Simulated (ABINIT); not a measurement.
Planning a run of ABINIT 10.8.3 on Ag3SI (R3). The input:

```
acell 3*1.0 Angstrom
rprim 
  3.441686693909 1.987058739195 2.810125418200
  -3.441686693909 1.987058739195 2.810125418200
  0.000000000000 -3.974117478390 2.810125418200
ntypat 3
znucl 47 16 53
natom 5
typat 1 1 1 2 3
xred 
  0.530000000000 0.889500000000 0.017500000000
  0.017500000000 0.530000000000 0.889500000000
  0.889500000000 0.017500000000 0.530000000000
  0.031900000000 0.031900000000 0.031900000000
  0.500000000000 0.500000000000 0.500000000000
pp_dirpath "pseudos"
pseudos "Ag.upf, S.upf, I.upf"
ecut 39
ngkpt 2 2 2
nshiftk 1
shiftk 0 0 0
kptopt 1
chksymbreak 0
istwfk *1
occopt 1
irdwfk 1
optdriver 4
nband 175
gwcalctyp 0
ecutsigx 39
symsigma 1
nkptgw 2
kptgw 
  0.5000000000 0.5000000000 0.0000000000
  0.0000000000 0.0000000000 0.0000000000
bdgw 
  34 37
  34 38
ecuteps 5.2
irdscr 1
ppmodel 1
zcut 1.0 eV
indata_prefix "in"
outdata_prefix "out"
tmpdata_prefix "tmp"
```

```sh
OMP_NUM_THREADS=1 mpirun -n 4 abinit run.abi > log
```

Estimate wall time and host memory on 4 MPI ranks of Arm Neoverse V2, shared host.

It took 24 s; on shared hardware allow 12 s to 48 s. Peak host memory was 1.2 GiB.

[Paths, hosts, dates, memory and timing lines, banners, echoed tables and standing remarks are left out of the program output.]

[Logs are printed without paths, hosts, clocks, repeated set-up lines and the standing remarks that a program may print on its own settings, such as how far it seeks lower states.]

[Runs of the session that timed out or met a known fault of the program may be left out.]

[Hosts, paths, dates, database ids (printed as entryN), source tags and the programs' standing remarks are cut or masked in the printed files.]

[G0W0 gaps are taken among the corrected bands and points alone; a level outside them can change the order at an edge.]

[Where the unnamed code stands beside ABINIT at settings called matched, ABINIT's density can come from a denser mesh and the files from another edition; pairs whose starting gaps differed by over 0.03 eV were left out, so agreement reads better than it is.]
